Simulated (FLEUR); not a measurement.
# EuSe: exchange couplings by hand from total energies

Aim: get Heisenberg couplings of EuSe from the energies of collinear orders, with pencil and paper, and test them on an order left out of the fit.

Program: FLEUR MaX-R8.1. Level of theory: LDA (VWN) with U = 4.02 eV, J = 0.7 eV on Eu f; all-electron FLAPW, Dirac cores, scalar-relativistic bands. Results are calculated unless marked as measured.

### 1. Set-up

It takes space group Fm-3m (No. 225, cubic). The conventional cell has a = 6.191 Å, b = 6.191 Å, c = 6.191 Å, α = 90.00°, β = 90.00°, γ = 90.00°. Nearest to Eu lie 6 Se at 3.10 Å. Se has 6 Eu at 3.10 Å nearest. Farther neighbours and most contacts between anions are not listed.

### 2. The parallel order

All energies count from this run. The U counters the self-interaction that shrinks the moments of a localised shell.

The file n_mmp_mat seeds the f occupations with whole cubic orbitals by Hund's first rule, so that the U acts from the first pass. inpgen writes inp.xml from crystal.txt; cutoffs, mixing, functional, smearing and local orbitals are then set in the file. The k list default-1 (kpts.xml, not shown) is a Γ-centred 6×6×6 mesh; where the ranks do not divide the number of points, some are split in two of half the weight.

Contents of inp.xml:

```
<?xml version="1.0" encoding="UTF-8" standalone="no"?>
<fleurInput fleurInputVersion="0.39">
   <comment>
      EuSe
   </comment>
   <calculationSetup>
      <cutoffs Kmax="3.6" Gmax="10.8" GmaxXC="10.8" numbands="0"/>
      <scfLoop itmax="130" minDistance="0.0001" maxIterBroyd="15" imix="Anderson" alpha="0.05" precondParam="0.0" spinf="2.0" sdNocoIR="T"/>
      <coreElectrons ctail="T" frcor="F" kcrel="0" coretail_lmax="0"/>
      <xcFunctional name="vwn" relativisticCorrections="F"/>
      <magnetism jspins="2"/>
      <soc l_soc="F" theta="0.0" phi="0.0" spav="F"/>
      <expertModes spex="0" secvar="F"/>
      <geometryOptimization l_f="F" forcealpha="1.0" forcemix="BFGS" epsdisp="0.00001" epsforce="0.00001"/>
      <ldaU l_linMix="F" mixParam="0.05" spinf="1.0"/>
   </calculationSetup>
   <cell>
      <bzIntegration valenceElectrons="33.0" mode="hist" fermiSmearingEnergy="0.00293995">
         <kPointListSelection listName="default-1"/>
         <xi:include xmlns:xi="http://www.w3.org/2001/XInclude" href="kpts.xml"> </xi:include>
      </bzIntegration>
      <xi:include xmlns:xi="http://www.w3.org/2001/XInclude" href="sym.xml"> </xi:include>
      <bulkLattice scale="1.0">
         <bravaisMatrix>
            <row-1>    0.0000000000000000     5.8496472186992996     5.8496472186992996</row-1>
            <row-2>    5.8496472186992996     0.0000000000000000     5.8496472186992996</row-2>
            <row-3>    5.8496472186992996     5.8496472186992996     0.0000000000000000</row-3>
         </bravaisMatrix>
      </bulkLattice>
   </cell>
   <atomSpecies>
      <species name="Europium (7.000" element="Eu" atomicNumber="63">
         <mtSphere radius="2.8" gridPoints="925" logIncrement="0.014"/>
         <atomicCutoffs lmax="10" lnonsphr="8"/>
         <electronConfig flipSpins="F">
            <coreConfig>(1s1/2) (2s1/2) (2p1/2) (2p3/2) (3s1/2) (3p1/2) (3p3/2) (4s1/2) (3d3/2) (3d5/2) (4p1/2) (4p3/2) (4d3/2) (4d5/2)</coreConfig>
            <valenceConfig>(5s1/2) (5p1/2) (5p3/2) (6s1/2) (4f5/2) (4f7/2)</valenceConfig>
            <stateOccupation state="(4f5/2)" spinUp="3.0" spinDown="0.0"/>
            <stateOccupation state="(4f7/2)" spinUp="4.0" spinDown="0.0"/>
         </electronConfig>
         <energyParameters s="6" p="6" d="5" f="4"/>
         <ldaU l="3" U="4.02" J="0.7" l_amf="F"/>
         <lo type="SCLO" l="0" n="5" eDeriv="0"/>
         <lo type="SCLO" l="1" n="5" eDeriv="0"/>
      </species>
      <species name="Selenium (Se)" element="Se" atomicNumber="34">
         <mtSphere radius="2.8" gridPoints="925" logIncrement="0.014"/>
         <atomicCutoffs lmax="10" lnonsphr="8"/>
         <electronConfig flipSpins="F">
            <coreConfig>(1s1/2) (2s1/2) (2p1/2) (2p3/2) (3s1/2) (3p1/2) (3p3/2)</coreConfig>
            <valenceConfig>(4s1/2) (3d3/2) (3d5/2) (4p1/2) (4p3/2)</valenceConfig>
            <stateOccupation state="(4p1/2)" spinUp="0.666667" spinDown="0.666667"/>
            <stateOccupation state="(4p3/2)" spinUp="1.333333" spinDown="1.333333"/>
         </electronConfig>
         <energyParameters s="4" p="4" d="3" f="4"/>
      </species>
   </atomSpecies>
   <atomGroups>
      <atomGroup species="Europium (7.000">
         <relPos label="                   1">.0000000000 .0000000000 .0000000000</relPos>
         <force calculate="T" relaxXYZ="TTT"/>
      </atomGroup>
      <atomGroup species="Selenium (Se)">
         <relPos label="                   2">1.000/2.000 1.000/2.000 1.000/2.000</relPos>
         <force calculate="T" relaxXYZ="TTT"/>
      </atomGroup>
   </atomGroups>
   <output dos="F" band="F" slice="F">
      <bandDOS minEnergy="-.5*Htr" maxEnergy="0.5*Htr" sigma="0.015" storeEVData="T"/>
      <plotting iplot="0" polar="F">
         <plot TwoD="T" vec1="  1.0  0.0  0.0" vec2="  0.0  1.0  0.0" vec3="  0.0  0.0  1.0" zero="  0.0  0.0  0.0" file="plot"/>
      </plotting>
      <moessbauerParams electricFieldGradient="F" isomerShift="F" coreHyperfine="F" valenceHyperfine="F"/>
   </output>
</fleurInput>
```

Contents of crystal.txt:

```
EuSe
&input film=F cartesian=F /
0.00000000000  3.09550000000  3.09550000000
3.09550000000  0.00000000000  3.09550000000
3.09550000000  3.09550000000  0.00000000000
1.8897261246
1.0 1.0 1.0

2
63 0.00000000000  0.00000000000  0.00000000000 : 7.000
34 0.50000000000  0.50000000000  0.50000000000

&kpt div1=6 div2=6 div3=6 gamma=T /
```

Started as:

```console
$ OMP_NUM_THREADS=1 inpgen -f crystal.txt > inpgen.log  # inp.xml is then edited as shown
$ OMP_NUM_THREADS=1 mpirun -n 4 fleur_MPI > fleur.log
```

The log of the run:

```text
Welcome to FLEUR        (www.flapw.de)
      MaX-Release 8.1          (www.max-centre.eu)

 ========== k-point set info ==========
 Selected k-point list: default-1
 k-point list type: mesh
 6 x 6 x 6
 Number of k points: 16

 [... set-up left out ...]
 Iteration:     1   Distance:       5.23210387 me/bohr^3
 Iteration:     2   Distance:       4.72920266 me/bohr^3
 Iteration:     3   Distance:       2.53339383 me/bohr^3
 Iteration:     4   Distance:       1.63615591 me/bohr^3
 Iteration:     5   Distance:       1.05445338 me/bohr^3
[...]
[... left out ...]
            <freeEnergy value="-13272.3579760851"/>
            <extrapolationTo0K value="-13272.3579694395"/>
         </totalEnergy>
         [... left out ...]
         <ldaUDensityMatrixConvergence>
            <distance spin="1" distance="0.000000"/>
            <distance spin="2" distance="0.000000"/>
         </ldaUDensityMatrixConvergence>
         <densityConvergence units="me/bohr^3">
            <chargeDensity spin="1" distance="0.0000187573"/>
            <chargeDensity spin="2" distance="0.0000152180"/>
            <overallChargeDensity distance="0.0000304450"/>
            <spinDensity distance="0.0000154901"/>
         </densityConvergence>
      </iteration>
```

Run time: 7.7 s. Hardware: 4 MPI ranks of Intel Xeon 6975P-C (Granite Rapids), shared host; peak memory 0.24 GiB; 30 s of CPU time.

Spin moment in the muffin-tin sphere by atom:

```tsv
atom	spin moment in the muffin-tin sphere (μB)
Eu1	6.94
Se2	-0.06
```

Read from the output:

```yaml
free_energy: -361159.2593 eV
program_s_band_gap_on_this_mesh_in_a_metal_only_a_level_spacing: 0.6621 eV
magnetization: 7 μB
final_state: ferromagnetic, with opposed induced moments
```

After 15 cycles the largest moment stands at 6.94 μB.

### 3. The orders used for the fit

The other orders were run with the same settings, on meshes that hold the same points. Free energies are divided by the number of Eu atoms; q is in fractions of the reciprocal vectors of the first run's cell.

```tsv
order	atoms	mesh	free energy (eV)	eV per Eu	largest moment (μB)
F +	2	6×6×6	-361159.2593	-361159.2593	6.94
AF q=(0,0,1/2) +-	4	6×6×3	-722318.5155	-361159.2578	6.94
```

### 4. Counting neighbours

With E = −Σ J e_i·e_j over ordered pairs of unit vectors, turning a neighbour from parallel to opposed costs 2J a Eu atom. So an order lies 2 Σ n J over the parallel one, n being the opposed neighbours in each shell.

```tsv
shell	distance (Å)	neighbours	opposed in AF q=(0,0,1/2) +-	opposed in AF q=(0,1/2,1/2) +-
J1	4.38	12	6	8
J2	6.19	6	6	0
```

Only J1 is kept.

### 5. Solving

```
2 × 6 × J1 = +1.5 meV    (AF q=(0,0,1/2) +-)
J1 = +0.12 meV
```

### 6. The test

The couplings now give the orders that were left out:

```
2 × 8 × (+0.12) = +1.9 meV    (AF q=(0,1/2,1/2) +-)
```

The runs themselves:

```tsv
order	atoms	mesh	free energy (eV)	eV per Eu	largest moment (μB)	over the parallel order (meV)	foretold (meV)
AF q=(0,1/2,1/2) +-	4	6×3×6	-722318.5085	-361159.2542	6.93	+5.0	+1.9
```

### 7. One more shell

One try is to add the next shell, though changing moments can also cause the miss. Both differences then fix both couplings, and no order is left for a test.

```
2 × 6 × J1 + 2 × 6 × J2 = +1.5 meV    (AF q=(0,0,1/2) +-)
2 × 8 × J1 = +5.0 meV    (AF q=(0,1/2,1/2) +-)
J1 = +0.31 meV
J2 = -0.19 meV
```

### 8. Outcome

```json
{"effective coupling of the reversed pairs, counted on J1 (Eu–Eu at 4.38 Å)": "0.12 meV", "largest miss on the orders left out": "3.1 meV", "J1 with two shells": "0.31 meV", "J2 with two shells": "-0.19 meV"}
```

What this shows: The model misses the order left out by 3.1 meV, 62 % of the largest distance from the parallel order, so it fails: these couplings alone don't describe the crystal. With the next shell added the couplings are J1 = +0.31 and J2 = -0.19 meV, untested. The largest moments of the orders differ by 0.13 % of the greatest. One difference fixes one number: it sums all reversed shells and need not be the coupling of the nearest one, even in sign. The f shell is half filled, so the spin-only picture is fair.

[Logs and program files are shortened in this print: banners, set-up blocks, solver, clock and traceback lines can be left out without a mark of their own.]

[Logs are printed without paths, hosts, clocks, repeated set-up lines and the standing remarks that a program may print on its own settings, such as how far it seeks lower states.]

[Hosts, paths, dates, database ids (printed as entryN), source tags and the programs' standing remarks are cut or masked in the printed files.]

[Where a cell is said to come from a database of computed structures, the database is the Materials Project.]
